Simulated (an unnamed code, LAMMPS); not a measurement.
**How settings change the result for glassy 54SiO2-18MgO-26ZnO-3NiO (mol %) (99 atoms)**

One fixed geometry of glassy 54SiO2-18MgO-26ZnO-3NiO (mol %) (99 atoms) is solved on a ladder of settings. A setting counts as converged where the r.m.s. difference of forces stays under 1 % of the r.m.s. force.

Method: Kohn-Sham DFT, PBE, PAW (set soft_2), plane waves, in the unnamed code.

### Step 1. Set-up

The cell holds 99 atoms: 21 Si, 7 Mg, 10 Zn, 1 Ni and 60 O. Cell: a = 10.931 Å, b = 10.931 Å, c = 10.931 Å, α = 90.0°, β = 90.0°, γ = 90.0°. 99 atoms (21 Si, 7 Mg, 10 Zn, 1 Ni, 60 O) placed at random at 2.94 g/cm³, melted at 4000 K for 10 ps at fixed volume with the Morse and Coulomb pair potential with partial charges (Pedone, Malavasi, Menziani, Cormack and Segre, J. Phys. Chem. B 110, 11780 (2006)). Quenched from 4000 K to 300 K at 10 K/ps and fixed volume, held 10 ps at zero pressure.

Limits known from the start: The quench rate of 10 K/ps far exceeds what a furnace or splat quench reaches, so expect more defects and frozen-in strain than in a real sample. The network of bonds at the start is that of the classical potential that made the cell, and needn't be the one that DFT or experiment would give. Without a Hubbard term or exact exchange, open shells on Ni are likely too delocalised. The Brillouin zone is sampled at Γ only, in a cell whose shortest periodic width is 11 Å.

### Step 2. Making the structure

A classical potential makes the cell.

This step: classical MD, Morse and Coulomb pair potential with partial charges (Pedone, Malavasi, Menziani, Cormack and Segre, J. Phys. Chem. B 110, 11780 (2006)) (LAMMPS 22 Jul 2025 - Update 4).

Input file in.lmp:

```
# melt-quench of Si21Mg7Zn10Ni1O60
units metal
atom_style charge
boundary p p p
region box block 0 11.1104 0 11.1104 0 11.1104
create_box 5 box
mass 1 28.0850   # Si
mass 2 24.3050   # Mg
mass 3 65.3800   # Zn
mass 4 58.6934   # Ni
mass 5 15.9990   # O
create_atoms 1 random 21 89726 NULL overlap 1.5 maxtry 2000
create_atoms 2 random 7 89733 NULL overlap 1.5 maxtry 2000
create_atoms 3 random 10 89740 NULL overlap 1.5 maxtry 2000
create_atoms 4 random 1 89747 NULL overlap 1.5 maxtry 2000
create_atoms 5 random 60 89754 NULL overlap 1.5 maxtry 2000
pair_style hybrid/overlay pedone 5.5 coul/long 8.0
pair_coeff * * coul/long
pair_coeff 1 5 pedone 0.340554 2.006700 2.100000 1   # Si-O
pair_coeff 2 5 pedone 0.038908 2.281000 2.586153 5   # Mg-O
pair_coeff 3 5 pedone 0.001221 3.150679 2.851850 1   # Zn-O
pair_coeff 4 5 pedone 0.029356 2.679137 2.500754 3   # Ni-O
pair_coeff 5 5 pedone 0.042395 1.379316 3.618701 22   # O-O
set type 1 charge 2.4
set type 2 charge 1.2
set type 3 charge 1.2
set type 4 charge 1.2
set type 5 charge -1.2
kspace_style pppm 1.0e-4
neigh_modify delay 0 every 1 check yes
thermo_style custom step time temp pe press density
thermo_modify norm yes
timestep 0.002
thermo 100
# [... 15 lines left out ...]
fix md all nvt temp 4000 300 0.2
run 185000 post no
unfix md
thermo 1666
fix md all npt temp 300 300 0.2 iso 0 0 2
run 5000 post no
unfix md
write_dump all custom glass.dump id type xs ys zs modify sort id
```

Run with:

```
> lmp -in in.lmp -log none -nocite
```

Numbers of over 12 decimals in the logs are rounded to 6 here.

What it wrote:

```text
LAMMPS (22 Jul 2025 - Update 4)
Created orthogonal box = (0 0 0) to (11.1104 11.1104 11.1104)
Created 21 atoms
Created 7 atoms
Created 10 atoms
Created 1 atoms
Created 60 atoms
PPPM initialization ...
  G vector (1/distance) = 0.38067737
  grid = 12 12 12
  estimated relative force accuracy = 5.9367739e-05
   Step          Time           Temp          PotEng         Press         Density
         0   0              0             -2.0552638      653231.25      2.9450092
        64   0.128          0             -13.994075     -9894.371       2.9450092
64 steps with 99 atoms
Minimization stats:
  Stopping criterion = energy tolerance
  Energy initial, next-to-last, final =
     -2.05526384161189   -13.992890091271  -13.9940749102873
  Force two-norm initial, final = 301.2051 2.5686595
  Iterations, force evaluations = 64 69
   Step          Time           Temp          PotEng         Press         Density
         0   0              4000          -13.994075      29567.777      2.9450092
       500   1              2035.3212     -13.894225     -4829.7927      2.9450092
      1000   2              2167.0862     -13.891385     -10933.151      2.9450092
1000 steps with 99 atoms
   Step          Time           Temp          PotEng         Press         Density
      1000   2              2167.0862     -13.891385     -10933.151      2.9450092
      1666   3.332          4211.3653     -13.500586      41413.512      2.9450092
      2499   4.998          4512.2048     -13.424778      38850.27       2.9450092
      3332   6.664          3748.4465     -13.485651      22963.619      2.9450092
      4165   8.33           3858.3595     -13.534965      17193.506      2.9450092
      4998   9.996          4147.0978     -13.520722      41089.715      2.9450092
      5831   11.662         3822.5532     -13.467905      12441.936      2.9450092
[... 1 line left out ...]
5000 steps with 99 atoms
   Step          Time           Temp          PotEng         Press         Density
[... 12 lines left out ...]
185000 steps with 99 atoms
   Step          Time           Temp          PotEng         Press         Density
[... 1 line left out ...]
    191590   383.18         326.7586      -14.175448     -1566.4528      3.098003
    193256   386.512        297.97031     -14.174751     -469.41333      3.035418
    194922   389.844        294.80511     -14.179792     -3403.2924      3.0435606
    196000   392            335.17477     -14.177689     -556.53952      3.0925548
5000 steps with 99 atoms
```

### Step 3. Plane-wave single point

The first run fixes the reference, at a cutoff of 420 eV.

Input file input.yaml:

```yaml
crystal:
  lattice:
    - [10.93082, 0.0, 0.0]
    - [0.0, 10.93082, 0.0]
    - [0.0, 0.0, 10.93082]
  atoms:
    - { symbol: Si, position: [0.78232, 0.64952, 0.13039] }
    - { symbol: Si, position: [0.31605, 0.18836, 0.16233] }
    - { symbol: Si, position: [0.10181, 0.22247, 0.32512] }
    - { symbol: Si, position: [0.84419, 0.11877, 0.29862] }
    - { symbol: Si, position: [0.9223, 0.57448, 0.75989] }
    - { symbol: Si, position: [0.50135, 0.0205, 0.02936] }
    - { symbol: Si, position: [0.47734, 0.40528, 0.46984] }
    - { symbol: Si, position: [0.85315, 0.61253, 0.48704] }
    - { symbol: Si, position: [0.23499, 0.53288, 0.00534] }
    - { symbol: Si, position: [0.03008, 0.83118, 0.45086] }
    - { symbol: Si, position: [0.17447, 0.18146, 0.93057] }
    - { symbol: Si, position: [0.42376, 0.45899, 0.18841] }
    - { symbol: Si, position: [0.42591, 0.86176, 0.37472] }
    - { symbol: Si, position: [0.81951, 0.8214, 0.89773] }
    - { symbol: Si, position: [0.87982, 0.04241, 0.57229] }
    - { symbol: Si, position: [0.26015, 0.6748, 0.53454] }
    - { symbol: Si, position: [0.69104, 0.23325, 0.93032] }
    - { symbol: Si, position: [0.18704, 0.69273, 0.78974] }
    - { symbol: Si, position: [0.07968, 0.9117, 0.91901] }
    - { symbol: Si, position: [0.31988, 0.35261, 0.78178] }
    - { symbol: Si, position: [0.60439, 0.50431, 0.96227] }
    - { symbol: Mg, position: [0.1171, 0.18344, 0.65341] }
    - { symbol: Mg, position: [0.66098, 0.01486, 0.75411] }
    - { symbol: Mg, position: [0.59917, 0.61976, 0.3818] }
    - { symbol: Mg, position: [0.95401, 0.38413, 0.98212] }
    - { symbol: Mg, position: [0.67547, 0.8749, 0.22889] }
    - { symbol: Mg, position: [0.9542, 0.82395, 0.17352] }
    - { symbol: Mg, position: [0.20676, 0.86017, 0.18234] }
    - { symbol: Zn, position: [0.36444, 0.06254, 0.78887] }
    - { symbol: Zn, position: [0.04786, 0.51706, 0.21875] }
    - { symbol: Zn, position: [0.19247, 0.38971, 0.51083] }
    - { symbol: Zn, position: [0.57961, 0.24664, 0.66171] }
    - { symbol: Zn, position: [0.41363, 0.95511, 0.60924] }
    - { symbol: Zn, position: [0.88845, 0.25449, 0.80284] }
    - { symbol: Zn, position: [0.52934, 0.63379, 0.68625] }
    - { symbol: Zn, position: [0.65534, 0.83635, 0.55098] }
    - { symbol: Zn, position: [0.31423, 0.1403, 0.47486] }
    - { symbol: Zn, position: [0.75324, 0.33712, 0.40549] }
    - { symbol: Ni, position: [0.52967, 0.79568, 0.85837], spin: 2.0 }
    - { symbol: O, position: [0.59455, 0.13372, 0.98329] }
    - { symbol: O, position: [0.71634, 0.19066, 0.78938] }
    - { symbol: O, position: [0.71783, 0.67565, 0.5214] }
    - { symbol: O, position: [0.07729, 0.85443, 0.30987] }
    - { symbol: O, position: [0.10174, 0.49386, 0.03585] }
    - { symbol: O, position: [0.90511, 0.56267, 0.60996] }
    - { symbol: O, position: [0.21537, 0.34929, 0.68504] }
    - { symbol: O, position: [0.26423, 0.0692, 0.63322] }
    - { symbol: O, position: [0.58201, 0.93048, 0.10202] }
    - { symbol: O, position: [0.39339, 0.09097, 0.0987] }
    - { symbol: O, position: [0.7596, 0.96469, 0.61796] }
    - { symbol: O, position: [0.27423, 0.665, 0.68449] }
    - { symbol: O, position: [0.85341, 0.69526, 0.81898] }
    - { symbol: O, position: [0.93679, 0.91616, 0.89587] }
    - { symbol: O, position: [0.08379, 0.3636, 0.28267] }
    - { symbol: O, position: [0.20253, 0.21363, 0.06768] }
    - { symbol: O, position: [0.92081, 0.63287, 0.17958] }
    - { symbol: O, position: [0.5693, 0.84044, 0.3869] }
    - { symbol: O, position: [0.7325, 0.5581, 0.02826] }
    - { symbol: O, position: [0.14823, 0.04116, 0.91155] }
    - { symbol: O, position: [0.3874, 0.31404, 0.18352] }
    - { symbol: O, position: [0.40531, 0.99619, 0.43539] }
    - { symbol: O, position: [0.6903, 0.87954, 0.86211] }
    - { symbol: O, position: [0.97513, 0.94526, 0.51856] }
    - { symbol: O, position: [0.36226, 0.75088, 0.46323] }
    - { symbol: O, position: [0.6044, 0.33553, 0.50323] }
    - { symbol: O, position: [0.83072, 0.12332, 0.45768] }
    - { symbol: O, position: [0.98816, 0.14594, 0.27884] }
    - { symbol: O, position: [0.51284, 0.81486, 0.67635] }
    - { symbol: O, position: [0.48989, 0.47928, 0.32572] }
    - { symbol: O, position: [0.88816, 0.44425, 0.8162] }
    - { symbol: O, position: [0.44172, 0.96354, 0.91068] }
    - { symbol: O, position: [0.09632, 0.85486, 0.05111] }
    - { symbol: O, position: [0.10918, 0.22682, 0.47235] }
    - { symbol: O, position: [0.76329, 0.22417, 0.26174] }
    - { symbol: O, position: [0.4733, 0.52788, 0.54685] }
    - { symbol: O, position: [0.06011, 0.2551, 0.87629] }
    - { symbol: O, position: [0.13137, 0.82978, 0.81224] }
    - { symbol: O, position: [0.06797, 0.60448, 0.77977] }
    [... 15 atom lines left out ...]
    - { symbol: O, position: [0.29984, 0.53597, 0.139] }
    - { symbol: O, position: [0.23658, 0.15368, 0.28598] }
    - { symbol: O, position: [0.36303, 0.32076, 0.46862] }
    - { symbol: O, position: [0.21544, 0.5619, 0.47117] }
    - { symbol: O, position: [0.29649, 0.21235, 0.85343] }
    - { symbol: O, position: [0.82385, 0.49827, 0.3977] }
magnetization:
  spin_polarized: true
kpoints:
  mp_grid: { grid: [1, 1, 1] }
hamiltonian:
  xc: pbe
scf:
  occupations: { method: fermi_dirac, width: 0.05 }
output:
  forces: true
  stress: true
  populations: true
  dos:
    method: { smearing: { sigma: 0.1 } }
    de: 0.1
    projected: { site_lists: { Mg: [Mg], Ni: [Ni], O: [O], Si: [Si], Zn: [Zn] } }
  eigenvalues: true
  bader: true
  write_density: true
  write_potential: true
  volumetric_format: npy
  elf: true
```

Run with:

```
> dft run input.yaml --threads 4 --pin off --max-ram 8192MiB --backend cpu --events-out ev --progress --plain --runs-dir out
```

What it wrote:

```text
Engine: dft, x86_64-unknown-linux-gnu
Pseudopotentials: kind: paw
Pseudopotential: Si, paw, valence charge 4, recommended cutoff 420 eV (normal), Si.paw
Pseudopotential: Mg, paw, valence charge 10, recommended cutoff 420 eV (normal), Mg.paw
Pseudopotential: Zn, paw, valence charge 12, recommended cutoff 420 eV (normal), Zn.paw
Pseudopotential: Ni, paw, valence charge 18, recommended cutoff 420 eV (normal), Ni.paw
Pseudopotential: O, paw, valence charge 6, recommended cutoff 420 eV (normal), O.paw
[... 5 lines on functional and potentials left out ...]
Crystal: 99 atoms, lattice volume = 1306.045 Å³
Basis set: ecut = 420 eV, 25533 PW (Γ), exchange–correlation on 150×150×150 points (8 copies of the dense FFT grid, shifted against one another)
Bands: 426, of which v1, the nominal top of the filled ones, is band 326 counted from 1 (325 counted from 0)
Symmetry: 1 space group operations
Space group: P1 (ITA 1), of the structure as read, at distance tolerance 1.1e-4 Å
Magnetic group: BNS 1.1 (UNI 1), of the structure as read, at distance tolerance 1.1e-4 Å
k-points: 1
[... 11 lines on functional and potentials left out ...]
Initial density: superposition of atomic densities (chi_scale 0.1, normalization cell, long waves 45 % of neutral atoms (reshape's long-wave potential 1.45 eV rms, cloud 2.07 Å wide))
Starting moments: Σ|m| = 2 μB on 1 of 99 sites
Initial wavefunctions: pseudopotential atomic-orbital guess
Functional: x = pbe(κ = 0.804, μ = 0.219515), c = pbe(β = 0.066725)
SCF iter   1: F=—  HF=-100034.342351 eV  |F-HF|=—  |Δ(HF+E_count)|=         —  Δρ=8.60e-2 (↑5.72e-2 ↓8.60e-2)  dr2=2.39e2  dr2_m=7.47e0  M=0.002 μB ∫|m|=0.135 μB  β_m=0.30  ethr=3.10e-3  ⟨swp⟩=7.0  Hψ=3345  notcnv=0  defer=162
preconditioner: auto → Kerker (q_TF=auto, 2.430 Å⁻¹)  [metal: Δε(μ)=0.102 eV  Ē_g=16.227 eV  σ=0.050 eV  W_gap=0.47  n_scr=304 (ndim 8)  ℏωp=24.9 eV  f_vac=0.072  D(μ)=17.89/eV (n_scr^D=80)]
spin=Collinear: Kerker preconditioning applied to the charge; magnetization (m = ρ↑ − ρ↓) channel mixes plain (no charge-response kernel on spin).
SCF iter   2: F=—  HF=-99992.112450 eV  |F-HF|=—  |Δ(HF+E_count)|=    4.22e1  Δρ=4.72e-2 (↑3.34e-2 ↓4.72e-2)  dr2=1.04e2  dr2_m=3.41e0  M=0.027 μB ∫|m|=0.178 μB  β_m=0.30  ethr=3.10e-3  ⟨swp⟩=3.5  Hψ=1843  notcnv=0  defer=180
SCF iter   3: F=—  HF=-99982.669305 eV  |F-HF|=—  |Δ(HF+E_count)|=    9.44e0  Δρ=7.83e-2 (↑3.21e-2 ↓7.83e-2)  dr2=1.39e2  dr2_m=7.76e0  M=3.378 μB ∫|m|=3.425 μB  β_m=1.00  ethr=3.10e-3  ⟨swp⟩=3.0  Hψ=1656  notcnv=0  defer=190
SCF iter   4: F=—  HF=-99973.364995 eV  |F-HF|=—  |Δ(HF+E_count)|=    9.30e0  Δρ=2.93e-2 (↑2.35e-2 ↓2.93e-2)  dr2=2.35e1  dr2_m=5.17e0  M=1.712 μB ∫|m|=1.770 μB  β_m=0.30  ethr=3.10e-3  ⟨swp⟩=3.0  Hψ=1760  notcnv=0  defer=176
SCF iter   5: F=—  HF=-99971.579652 eV  |F-HF|=—  |Δ(HF+E_count)|=    1.79e0  Δρ=1.58e-2 (↑1.58e-2 ↓1.26e-2)  dr2=1.03e1  dr2_m=1.18e0  M=2.000 μB ∫|m|=2.141 μB  β_m=0.30  ethr=3.10e-3  ⟨swp⟩=2.0  Hψ=1315  notcnv=0  defer=190
SCF iter   6: F=—  HF=-99971.298070 eV  |F-HF|=—  |Δ(HF+E_count)|=   2.82e-1  Δρ=1.08e-2 (↑7.83e-3 ↓1.08e-2)  dr2=5.21e0  dr2_m=6.84e-1  M=1.987 μB ∫|m|=2.054 μB  β_m=0.30  ethr=1.58e-3  ⟨swp⟩=2.0  Hψ=1634  notcnv=0  defer=190
SCF iter   7: F=—  HF=-99970.893250 eV  |F-HF|=—  |Δ(HF+E_count)|=   4.05e-1  Δρ=6.98e-3 (↑6.98e-3 ↓5.76e-3)  dr2=3.03e0  dr2_m=2.37e-1  M=2.000 μB ∫|m|=2.081 μB  β_m=1.00  ethr=7.99e-4  ⟨swp⟩=2.0  Hψ=1316  notcnv=0  defer=190
SCF iter   8: F=—  HF=-99970.725831 eV  |F-HF|=—  |Δ(HF+E_count)|=   1.67e-1  Δρ=2.92e-3 (↑2.81e-3 ↓2.92e-3)  dr2=1.48e0  dr2_m=5.55e-3  M=1.999 μB ∫|m|=2.090 μB  β_m=0.30  ethr=4.65e-4  ⟨swp⟩=2.5  Hψ=1643  notcnv=0  defer=190
[...]
SCF iter  21: F=—  HF=-99970.418208 eV  |F-HF|=—  |Δ(HF+E_count)|=   1.80e-6  Δρ=9.30e-6 (↑4.15e-6 ↓9.30e-6)  dr2=1.62e-6  dr2_m=1.10e-7  M=2.000 μB ∫|m|=2.102 μB  β_m=0.80  ethr=1.61e-9  ⟨swp⟩=2.0  Hψ=1317  notcnv=0  defer=188
SCF iter  22: F=—  HF=-99970.418208 eV  |F-HF|=—  |Δ(HF+E_count)|=   1.04e-7  Δρ=3.41e-6 (↑1.98e-6 ↓3.41e-6)  dr2=2.63e-7  dr2_m=1.27e-8  M=2.000 μB ∫|m|=2.102 μB  β_m=0.73  ethr=2.49e-10  ⟨swp⟩=2.0  Hψ=1306  notcnv=0  defer=188
SCF iter  23: F=-99970.418208 eV  HF=-99970.418208 eV  |F-HF|=2.62e-8  |Δ(HF+E_count)|=   7.60e-9  Δρ=1.27e-6 (↑7.76e-7 ↓1.27e-6)  dr2=3.17e-8  dr2_m=2.02e-9  M=2.000 μB ∫|m|=2.102 μB  ethr=1.53e-11  ⟨swp⟩=20.0  Hψ=7466  notcnv=0
SCF 1 converged in 23 iterations: F = -99970.418208 eV  dr2 = 3.17e-8
[...]
SCF converged after 23 iterations
Magnetization: 1.9996 μB (326.9998 up, 325.0002 down)
Absolute magnetization: 2.1013 μB (∫|ρ↑−ρ↓|, with the PAW one-centre terms)
Spin contamination: 0.0027 ħ² per cell (⟨S²⟩ above its minimum at these occupations)
Per-site moments (μB) at R_I (Å): [(9.929419704062873e-6, 0.622011), (8.299248313924088e-5, 0.629886), (8.447231704173801e-7, 0.652087), (-6.877733556389407e-7, 0.621748), (-1.1735545658836605e-5, 0.658003), [...]
Free energy (F): -99970.418208 eV
Harris-Foulkes:  -99970.418208 eV  (|F-HF|=2.62e-8)
Internal energy: -99970.417805 eV  (E = F + TS)
E sigma→0 (E₀):  -99970.418007 eV
Entropy (-TS):   -0.000403 eV (-0.004 meV/atom)
Fermi energy:    4.514236 eV
--- Per-component energies (eV) ---
  E_band       = -4629.238182
  E_kinetic    = 13757.476098
  E_local      = -71819.326066  (includes V_loc(G=0)·N_el)
  E_nonlocal   = 10913.332606
  E_hartree    = 28559.485579
  E_xc         = -7276.405551
  E_vxc        = -7563.323028  (∫ρ·V_xc dr)
  E_paw        = -42315.936770  (= ΣΔE_a)
  E_vpaw       = -7036.510487  (= ΣTr[D̂ρ^β])
  E_aug_tail   = 0.149414  (compensation charges beyond the density's cutoff)
  E_ewald      = -31789.193115
  E_smearing   = -0.000403  (= −TS)
  E_closure    = -0.000000  (closes the sum)
  Σ components = -99970.418208   (vs F -99970.418208, Δ=0.00e0)
--- Forces (eV/Å), atoms counted from 1 ---
  atom   1  Si     2.69473863    -0.47483211    -3.31369794
  atom   2  Si    -2.56173192     2.66840016     0.40950105
  atom   3  Si    -0.51681913     1.63109935    -0.46911548
  atom   4  Si     1.62681162    -2.38907466     3.30964512
  atom   5  Si     1.22201036     0.74190305    -1.04504184
  atom   6  Si     2.78010730     1.73063955     0.33327045
  atom   7  Si     0.74520230     1.00825005     0.06899870
  atom   8  Si    -2.61784024     0.01809096    -0.39240317
  atom   9  Si     1.30083541    -0.57257506    -2.78199773
  atom  10  Si     3.30394366    -0.23561319    -0.77007864
  atom  11  Si    -1.48235711     1.71350886    -0.27032304
  atom  12  Si    -1.20052897    -0.86436066    -0.37010748
  atom  13  Si    -1.04878346     0.26874603     3.19276083
  atom  14  Si     1.40440794    -1.79694595     0.59096103
[...]
atom  98  O      0.82376758    -0.12874750    -0.32661464
  atom  99  O     -0.12441599    -0.07272946    -0.45548836
  max |Σ_I F_I| component: 3.48e-5 eV/Å
--- Stress (GPa, compression-positive) ---
        6.452965      -0.674264      -0.349132
       -0.674261       3.234270       0.970324
       -0.349142       0.970319       5.762427
  P = ⅓ Tr σ = 5.1499 GPa (51.499 kbar)
--- Band table (eV) ---
  k-point 0 ↑: bands = ["-100.2020", "-70.4655", "-70.1637", "-70.0549", [... 410 levels ...], "14.2988", "14.3741", "14.4149", "14.4575", "14.4832", "14.5379", "14.5899", "14.6006", "14.6524", "14.6616", "14.7326", "14.7712"]
  k-point 0 ↓: bands = ["-98.2544", "-70.4655", "-70.1637", "-70.0549", [... 410 levels ...], "14.3033", "14.3801", "14.4236", "14.4623", "14.4897", "14.5501", "14.6037", "14.6146", "14.6602", "14.6697", "14.7357", "14.7774"]
--- Löwdin populations: 99 sites ---
  site symbol       q [e]    m [muB]
     0     Si      2.3399    -0.0000
     1     Si      2.2082     0.0001
     2     Si      2.3230    -0.0000
[...]
98      O      6.9896     0.0001
  spilling = 0.010895 (of n_electrons = 652.000000)
--- Bader charges: 99 sites ---
  site symbol  charge [e]  shift [e]    m [muB]
     0     Si      3.2715     0.0103     0.0000
     1     Si      3.3070     0.0102     0.0002
     2     Si      3.2674     0.0103     0.0000
[...]
98      O     -1.5094     0.0013     0.0001
  estimated error of the sums over rays = 6.1e-4 e
```

Wall time 9.3 min (4 threads of Intel Xeon Platinum 8175M at 2.50GHz (Skylake/Cascade Lake), shared host); peak memory 3.2 GiB; 36 min of CPU time.

Reading the cycles: dr2 is the Hartree energy of the density residual (eV), the measure of convergence; HF is the Harris–Foulkes estimate of the energy, which meets the free energy F at convergence.

The program notes that the stability of the SCF solution was not settled.

Read from the output:

```yaml
free_energy: -99970.4182 eV
free_energy_per_atom: -1009.8022 eV/atom
scf_cycles: 23
pressure: 5.15 GPa
r_m_s_force_component: 1.326 eV/Å
longest_force: 5.784 eV/Å
fermi_energy: 4.514 eV
spacing_of_highest_filled_and_lowest_empty_level: 0.8237 eV
total_moment: 2 μB
absolute_moment: 2.101 μB
spilling_of_the_projection: 0.0109
```

The r.m.s. force component of 1.3 eV/Å and the pressure of 5.1 GPa set the scale for the differences below.

[end of part 1 of 4]

[Logs are printed without paths, hosts, clocks, repeated set-up lines and the standing remarks that a program may print on its own settings, such as how far it seeks lower states.]

[Hosts, paths, dates, database ids (printed as entryN), source tags and the programs' standing remarks are cut or masked in the printed files.]
